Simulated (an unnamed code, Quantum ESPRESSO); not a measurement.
# ScS (Fm-3m): electron–phonon coupling with Quantum ESPRESSO

Wanted: phonons, linewidths and couplings of ScS (Fm-3m) from a second program.

Method: DFT PBEsol, scalar-relativistic, plane waves, PAW, in the first sound run; inputs show where later runs differ, in the unnamed code and Quantum ESPRESSO 7.5.

Most raw output is cut from this account.

### 1. The structure

Symmetry: Fm-3m, No. 225, cubic system. Conventional cell: a = 5.166 Å, b = 5.166 Å, c = 5.166 Å, α = 90.00°, β = 90.00°, γ = 90.00°. Sc has 6 S at 2.58 Å nearest. S has 6 Sc at 2.58 Å nearest. Farther neighbours and most contacts between anions are not listed.

### 2. Relaxing cell and atoms

The structure is brought to rest under this functional.

File input.yaml:

```yaml
crystal:
  lattice:
    - [0.0, 2.583, 2.583]
    - [2.583, 0.0, 2.583]
    - [2.583, 2.583, 0.0]
  atoms:
    - { symbol: Sc, position: [0.5, 0.5, 0.5] }
    - { symbol: S, position: [0.0, 0.0, 0.0] }
kpoints:
  mp_grid: { grid: [10, 10, 10] }
hamiltonian:
  xc: pbesol
scf:
  occupations: { method: gaussian, width: 0.1 }
output:
  forces: true
  stress: true
  eigenvalues: true
relax:
  adjacent_minimum: "off"
  f_tol: 0.005
  max_steps: 80
  cell: { stress_tol: 0.05 }
```

Started as:

```bash
> dft run input.yaml --threads 4 --pin off --max-ram 8192MiB --backend cpu --events-out ev --progress --plain --runs-dir out
```

Elapsed: 3.3 s, on 4 threads of Arm Neoverse N1, shared host; peak memory 0.33 GiB; 11 s of CPU time.

This run has no spin polarisation although its electron count is odd.

Relaxation path:

```csv
step,energy less that of the first step (eV),largest force component (eV/Å),pressure (GPa),volume (Å³)
1,0.0000,0.0000,-1.23,34.47
2,-0.0015,0.0000,0.12,34.04
3,-0.0016,0.0000,0.00,34.08
4,-0.0015,0.0000,0.00,34.08
```

The log counts 1 steps on a newly chosen plane-wave basis, not all of them marked here; energy and pressure can jump at such steps.

```csv
"conventional cell, symmetrised",before,after,change
a (Å),5.166,5.146,-0.4 %
b (Å),5.166,5.146,-0.4 %
c (Å),5.166,5.146,-0.4 %
volume (Å³/atom),17.23,17.04,-1.1 %
```

The relaxed structure:

```
Sc S
1.0
     0.00000    2.57318    2.57318
     2.57318    0.00000    2.57318
     2.57318    2.57318    0.00000
Sc S
1 1
Cartesian
  2.5732 2.5732 2.5732
  0.0000 0.0000 0.0000
```

This step gave:

| Item | Value |
| --- | --- |
| pressure | -0.001881 GPa |
| volume per atom | 17.04 Å³ |
| metallic on mesh | yes |
| gap on the k-mesh | 0 eV |

The largest force is now zero by symmetry and the largest stress component 0.0019 GPa.

### 3. Second program, ground state

ph.x needs a tightly converged ground state on the same k mesh; the cell is that of the step before.

This step: DFT PBEsol, scalar-relativistic, plane waves, GBRV ultrasoft pseudopotentials (Quantum ESPRESSO 7.5).

File pw.in:

```
&CONTROL
  calculation = 'scf'
  prefix      = 'x'
  outdir      = './tmp'
  pseudo_dir  = './pseudo'
  tprnfor     = .true.
  tstress     = .true.
/
&SYSTEM
  ibrav       = 0
  nat         = 2
  ntyp        = 2
  ecutwfc     = 45.0
  ecutrho     = 360.0
  occupations = 'smearing'
  smearing    = 'fd'
  degauss     = 0.00734986
  nbnd        = 18
/
&ELECTRONS
  conv_thr    = 1.0d-11
  mixing_beta = 0.5
/
ATOMIC_SPECIES
 Sc     44.9559  Sc.upf
 S      32.0600  S.upf
CELL_PARAMETERS angstrom
     0.000000000    2.573182206    2.573182206
     2.573182206    0.000000000    2.573182206
     2.573182206    2.573182206    0.000000000
ATOMIC_POSITIONS crystal
 Sc     0.500000000   0.500000000   0.500000000
 S      0.000000000   0.000000000   0.000000000
K_POINTS automatic
 10 10 10 0 0 0
```

Started as:

```bash
> OMP_NUM_THREADS=1 mpirun -n 4 pw.x -nk 4 -in pw.in > pw.x.log
```

Hardware: 4 MPI ranks.

Numbers from this step:

| Item | Value |
| --- | --- |
| pressure | 0.02 GPa |

With these potentials, mesh and smearing the cell is at 0.02 GPa.

### 4. Second program, linear response: Fermi–Dirac smearing of 0.1 eV

ph.x gives each mode's frequency and linewidth; λ of a mode follows from Gaussian double-delta sums over the k mesh, here at four widths.

File ph.in:

```
phonons and couplings
&INPUTPH
  prefix          = 'x'
  outdir          = './tmp'
  tr2_ph          = 1.0d-15
  fildyn          = 'x.dyn'
  fildvscf        = 'dvscf'
  ldisp           = .true.
  nq1             = 2
  nq2             = 2
  nq3             = 2
  electron_phonon = 'simple'
  el_ph_ngauss    = 0
  el_ph_sigma     = 0.00734986
  el_ph_nsigma    = 4
  alpha_mix(1)    = 0.5
  amass(1)        = 44.9559
  amass(2)        = 32.06
/
```

Started as:

```bash
> OMP_NUM_THREADS=1 mpirun -n 4 ph.x -nk 4 -in ph.in > ph.x.log
```

This step gave:

| Item | Value |
| --- | --- |
| highest frequency, solved or plainly interpolated | 337.0 cm⁻¹ |
| omega log against width | 13.8, 13.05, 13.09, 13.2 meV, at widths 0.1 to 0.4 eV |

As ph.x prints them, no sum rule imposed; at the zone centre the sum is no linewidth. Double-delta sums:

```csv
q1,q2,q3,star,mode,omega (meV),"lambda_q, sigma 0.1 eV","lambda_q, sigma 0.2 eV","lambda_q, sigma 0.3 eV","lambda_q, sigma 0.4 eV",half width at sigma 0.2 (meV)
0,0,0,1,1,0.5097,0,0,0,0,4.14e-5
0,0,0,1,2,0.5097,0,0,0,0,4.14e-5
0,0,0,1,3,0.5097,0,0,0,0,4.14e-5
0,0,0,1,4,39.93,0.0534,0.0541,0.0432,0.038,0.1397
0,0,0,1,5,39.93,0.0534,0.0541,0.0432,0.038,0.1397
0,0,0,1,6,39.93,0.0534,0.0541,0.0432,0.038,0.1397
0,0,-0.5,4,1,11.78,0.413,2.482,2.48,2.208,0.5582
0,0,-0.5,4,2,23.3,0.0157,0.0962,0.1028,0.0944,0.0847
0,0,-0.5,4,3,23.3,0.0157,0.0962,0.1028,0.0944,0.0847
0,0,-0.5,4,4,35.05,0.0149,0.0328,0.0288,0.0254,0.06534
0,0,-0.5,4,5,35.05,0.0149,0.0328,0.0288,0.0254,0.06534
0,0,-0.5,4,6,39.66,0.0045,0.0273,0.0323,0.0303,0.06944
0,-0.5,-0.5,3,1,14.23,0.0038,0.0195,0.0296,0.0358,0.00641
0,-0.5,-0.5,3,2,14.23,0.0038,0.0195,0.0296,0.0358,0.00641
0,-0.5,-0.5,3,3,15.52,0.0141,0.0545,0.0627,0.0726,0.02126
0,-0.5,-0.5,3,4,40.21,0.0075,0.0153,0.0163,0.022,0.04007
0,-0.5,-0.5,3,5,40.21,0.0075,0.0153,0.0163,0.022,0.04007
0,-0.5,-0.5,3,6,41.78,0.0036,0.0128,0.0132,0.0145,0.03615
```

Mean over the q mesh without its centre; few wavevectors enter, so none of the widths can be taken as converged. Coupling constant λ, lambda against Gaussian width:

```csv
Gaussian width (eV),"coupling constant λ, lambda"
0.100,0.291
0.200,1.64
0.300,1.66
0.400,1.50
```

λ runs from 0.291 at 0.1 eV to 1.50 at 0.4 eV.

### 5. Deformation potentials: PseudoDojo files, cutoff 1061.24 eV, Fermi–Dirac smearing of 0.1 eV

The exported deformation potentials allow the same Gaussian double-delta sums that other programs print.

This step: DFT PBEsol, scalar-relativistic, plane waves, PseudoDojo norm-conserving pseudopotentials (unnamed code).

File input.yaml:

```yaml
crystal:
  lattice:
    - [0.0, 2.5731822063, 2.5731822063]
    - [2.5731822063, 0.0, 2.5731822063]
    - [2.5731822063, 2.5731822063, 0.0]
  atoms:
    - { symbol: Sc, position: [0.5, 0.5, 0.5] }
    - { symbol: S, position: [0.0, 0.0, 0.0] }
kpoints:
  mp_grid: { grid: [8, 8, 8] }
hamiltonian:
  xc: pbesol
  pseudopotentials: { kind: nc, accuracy: standard }
scf:
  occupations: { method: fermi_dirac, width: 0.1 }
  n_extra_bands: 14
output:
  eigenvalues: true
basis:
  ecutwfc: 1061.244
phonons:
  method: dfpt
  qmesh: [2, 2, 2]
  temperatures: { t_max: 1000, t_step: 50 }
  qpath:
    path:
      - [[0.0, 0.0, 0.0], [0.5, 0.0, 0.5], [0.625, 0.25, 0.625]]
      - [[0.375, 0.375, 0.75], [0.0, 0.0, 0.0], [0.5, 0.5, 0.5], [0.5, 0.25, 0.75], [0.5, 0.0, 0.5]]
    npoints: 10
  electron_phonon_deformation_potentials: { window_half_width: 2.5 }
```

Started as:

```bash
> dft run input.yaml --threads 4 --pin off --max-ram 8192MiB --backend cpu --events-out ev --progress --plain --runs-dir out
```

The job ended after 37 s (4 threads; peak memory 2 GiB).

Numbers from this step:

```yaml
zero_point_energy: 0.08163 eV/cell
share_of_imaginary_modes_in_the_plain_interpolation_between_solved_wavevectors: 0
highest_frequency_solved_or_plainly_interpolated: 337.9 cm⁻¹
debye_temperature_second_moment: 446 K
```

Allen's double-delta sum on the run's k mesh, delta = exp(-(x/sigma)^2)/(sigma sqrt(pi)); at the zone centre the sum is no linewidth. Double-delta sums:

```csv
q1,q2,q3,star,mode,omega (meV),"lambda_q, sigma 0.05 eV","lambda_q, sigma 0.1 eV","lambda_q, sigma 0.2 eV","lambda_q, sigma 0.3 eV","lambda_q, sigma 0.4 eV",half width at sigma 0.2 (meV),<D²> at sigma 0.2 ((eV/Å)²),nesting at sigma 0.2 (1/eV²)
0,0,0,1,1,-2.68e-7,-,-,-,-,-,5.03e-5,1.29e-4,2.289
0,0,0,1,2,4.61e-7,-,-,-,-,-,5.03e-5,1.29e-4,2.289
0,0,0,1,3,6.13e-7,-,-,-,-,-,5.03e-5,1.29e-4,2.289
0,0,0,1,4,40.22,0.0113,0.01508,0.02603,0.02963,0.03065,0.08976,0.23,2.289
0,0,0,1,5,40.22,0.0113,0.01508,0.02603,0.02963,0.03065,0.08976,0.23,2.289
0,0,0,1,6,40.22,0.0113,0.01508,0.02603,0.02963,0.03065,0.08976,0.23,2.289
0,0,-0.5,4,1,8.99,5.66e-8,0.2683,4.262,4.648,4.431,0.7343,10.02,0.4297
0,0,-0.5,4,2,23.23,0.01917,0.06509,0.1027,0.09428,0.08926,0.1181,1.612,0.4297
0,0,-0.5,4,3,23.23,0.01917,0.06509,0.1027,0.09428,0.08926,0.1181,1.612,0.4297
0,0,-0.5,4,4,34.95,0.001093,0.004585,0.02246,0.02439,0.02382,0.05849,0.7983,0.4297
0,0,-0.5,4,5,34.95,0.001093,0.004585,0.02246,0.02439,0.02382,0.05849,0.7983,0.4297
0,0,-0.5,4,6,39.55,3.35e-10,0.001718,0.03394,0.03779,0.03387,0.1132,1.545,0.4297
0,-0.5,-0.5,3,1,14.25,0.05082,0.02322,0.01046,0.01046,0.02073,0.00453,0.06961,0.3816
0,-0.5,-0.5,3,2,14.25,0.05082,0.02322,0.01046,0.01046,0.02073,0.00453,0.06961,0.3816
0,-0.5,-0.5,3,3,14.78,0.5371,0.2969,0.1142,0.07163,0.07562,0.05317,0.8171,0.3816
0,-0.5,-0.5,3,4,40.41,0.02344,0.01072,0.01459,0.02218,0.02555,0.0508,0.7806,0.3816
0,-0.5,-0.5,3,5,40.41,0.02344,0.01072,0.01459,0.02218,0.02555,0.0508,0.7806,0.3816
0,-0.5,-0.5,3,6,41.89,0.04658,0.02575,0.009881,0.006289,0.008189,0.03697,0.5681,0.3816
```

Mean over the q mesh without its centre; few wavevectors enter, so none of the widths can be taken as converged. The coupling constant λ, lambda by Gaussian width:

```csv
Gaussian width (eV),"coupling constant λ, lambda"
0.050,0.337
0.100,0.401
0.200,2.67
0.300,2.87
0.400,2.76
```

Among the solved wavevectors the lowest mode, translations apart, is 72.5 cm⁻¹, so these are real on this k mesh.

### 6. Ground state with pw.x

This step: DFT PBEsol, scalar-relativistic, plane waves, PseudoDojo norm-conserving pseudopotentials (Quantum ESPRESSO 7.5).

pw.in, as its differences from that of step 3:

```diff
@@ -12,4 +12,4 @@
   ntyp        = 2
-  ecutwfc     = 45.0
-  ecutrho     = 360.0
+  ecutwfc     = 78.0
+  ecutrho     = 312.0
   occupations = 'smearing'
@@ -34,2 +34,2 @@
 K_POINTS automatic
- 10 10 10 0 0 0
+ 8 8 8 0 0 0
```

Started as:

```bash
> OMP_NUM_THREADS=1 mpirun -n 4 pw.x -nk 4 -in pw.in > pw.x.log
```

This step gave:

```
pressure : 0.141 GPa
```

With these potentials, mesh and smearing the cell is at 0.14 GPa.

### 7. Phonons and couplings with ph.x: Fermi–Dirac smearing of 0.1 eV

ph.in is that of step 4.

Started as:

```bash
> OMP_NUM_THREADS=1 mpirun -n 4 ph.x -nk 4 -in ph.in > ph.x.log
```

Hardware: 4 MPI ranks.

Numbers from this step:

| Property | Result |
| --- | --- |
| highest frequency, solved or plainly interpolated | 337.5 cm⁻¹ |
| omega log against width | 13.27, 9.018, 8.95, 8.981 meV, at widths 0.1 to 0.4 eV |

As ph.x prints them, no sum rule imposed; at the zone centre the sum is no linewidth. Double-delta sums:

```csv
q1,q2,q3,star,mode,omega (meV),"lambda_q, sigma 0.1 eV","lambda_q, sigma 0.2 eV","lambda_q, sigma 0.3 eV","lambda_q, sigma 0.4 eV",half width at sigma 0.2 (meV)
0,0,0,1,1,-2.475,0,0,0,0,4.14e-5
0,0,0,1,2,-2.475,0,0,0,0,4.14e-5
0,0,0,1,3,-2.475,0,0,0,0,4.14e-5
0,0,0,1,4,40.14,0.0151,0.0261,0.0297,0.0308,0.08974
0,0,0,1,5,40.14,0.0151,0.0261,0.0297,0.0308,0.08974
0,0,0,1,6,40.14,0.0151,0.0261,0.0297,0.0308,0.08974
0,0,-0.5,4,1,8.32,0.3132,4.976,5.426,5.173,0.7343
0,0,-0.5,4,2,23,0.0664,0.1048,0.0962,0.0911,0.1181
0,0,-0.5,4,3,23,0.0664,0.1048,0.0962,0.0911,0.1181
0,0,-0.5,4,4,34.93,0.0046,0.0225,0.0244,0.0238,0.05848
0,0,-0.5,4,5,34.93,0.0046,0.0225,0.0244,0.0238,0.05848
0,0,-0.5,4,6,39.54,0.0017,0.034,0.0378,0.0339,0.1132
0,-0.5,-0.5,3,1,13.99,0.0244,0.011,0.0109,0.0215,0.004549
0,-0.5,-0.5,3,2,13.99,0.0244,0.011,0.0109,0.0215,0.004549
0,-0.5,-0.5,3,3,14.49,0.3104,0.1194,0.0748,0.0788,0.05343
0,-0.5,-0.5,3,4,40.35,0.0107,0.0146,0.0222,0.0256,0.05074
0,-0.5,-0.5,3,5,40.35,0.0107,0.0146,0.0222,0.0256,0.05074
0,-0.5,-0.5,3,6,41.85,0.0256,0.0098,0.0063,0.0082,0.03672
```

Mean over the q mesh without its centre; few wavevectors enter, so none of the widths can be taken as converged. The coupling constant λ, lambda by Gaussian width:

```csv
Gaussian width (eV),"coupling constant λ, lambda"
0.100,0.435
0.200,3.09
0.300,3.32
0.400,3.19
```

λ runs from 0.435 at 0.1 eV to 3.19 at 0.4 eV.

### 8. What came out

```json
{
  "phonon run of the rows without a label of their own": "PBEsol, q 2×2×2, k 8×8×8",
  "coupling λ by Gaussian sums at 0.2 eV, Quantum ESPRESSO, GBRV, cutoff 612 eV, q 2×2×2, k 10×10×10": "1.64",
  "coupling λ by Gaussian sums at 0.2 eV, the unnamed code, PseudoDojo, cutoff 1061 eV, q 2×2×2, k 8×8×8": "2.67",
  "coupling λ by Gaussian sums at 0.2 eV, Quantum ESPRESSO, PseudoDojo, cutoff 1061 eV, q 2×2×2, k 8×8×8": "3.09"
}
```

In words: Under gradient-corrected functionals ph.x can misplace modes where the density is low; no frozen-phonon run checks these frequencies. With the same potentials, cutoff and meshes the two programs' mean λ differ by at most 14 % over the four widths. In the last run that gave them, λ from the Gaussian sums still varies by a factor of 7.6 between widths of 0.1 and 0.4 eV; these sums hold few wavevectors and leave out the zone centre.

[Logs are printed without paths, hosts, clocks, repeated set-up lines and the standing remarks that a program may print on its own settings, such as how far it seeks lower states.]

[Hosts, paths, dates, database ids (printed as entryN), source tags and the programs' standing remarks are cut or masked in the printed files.]
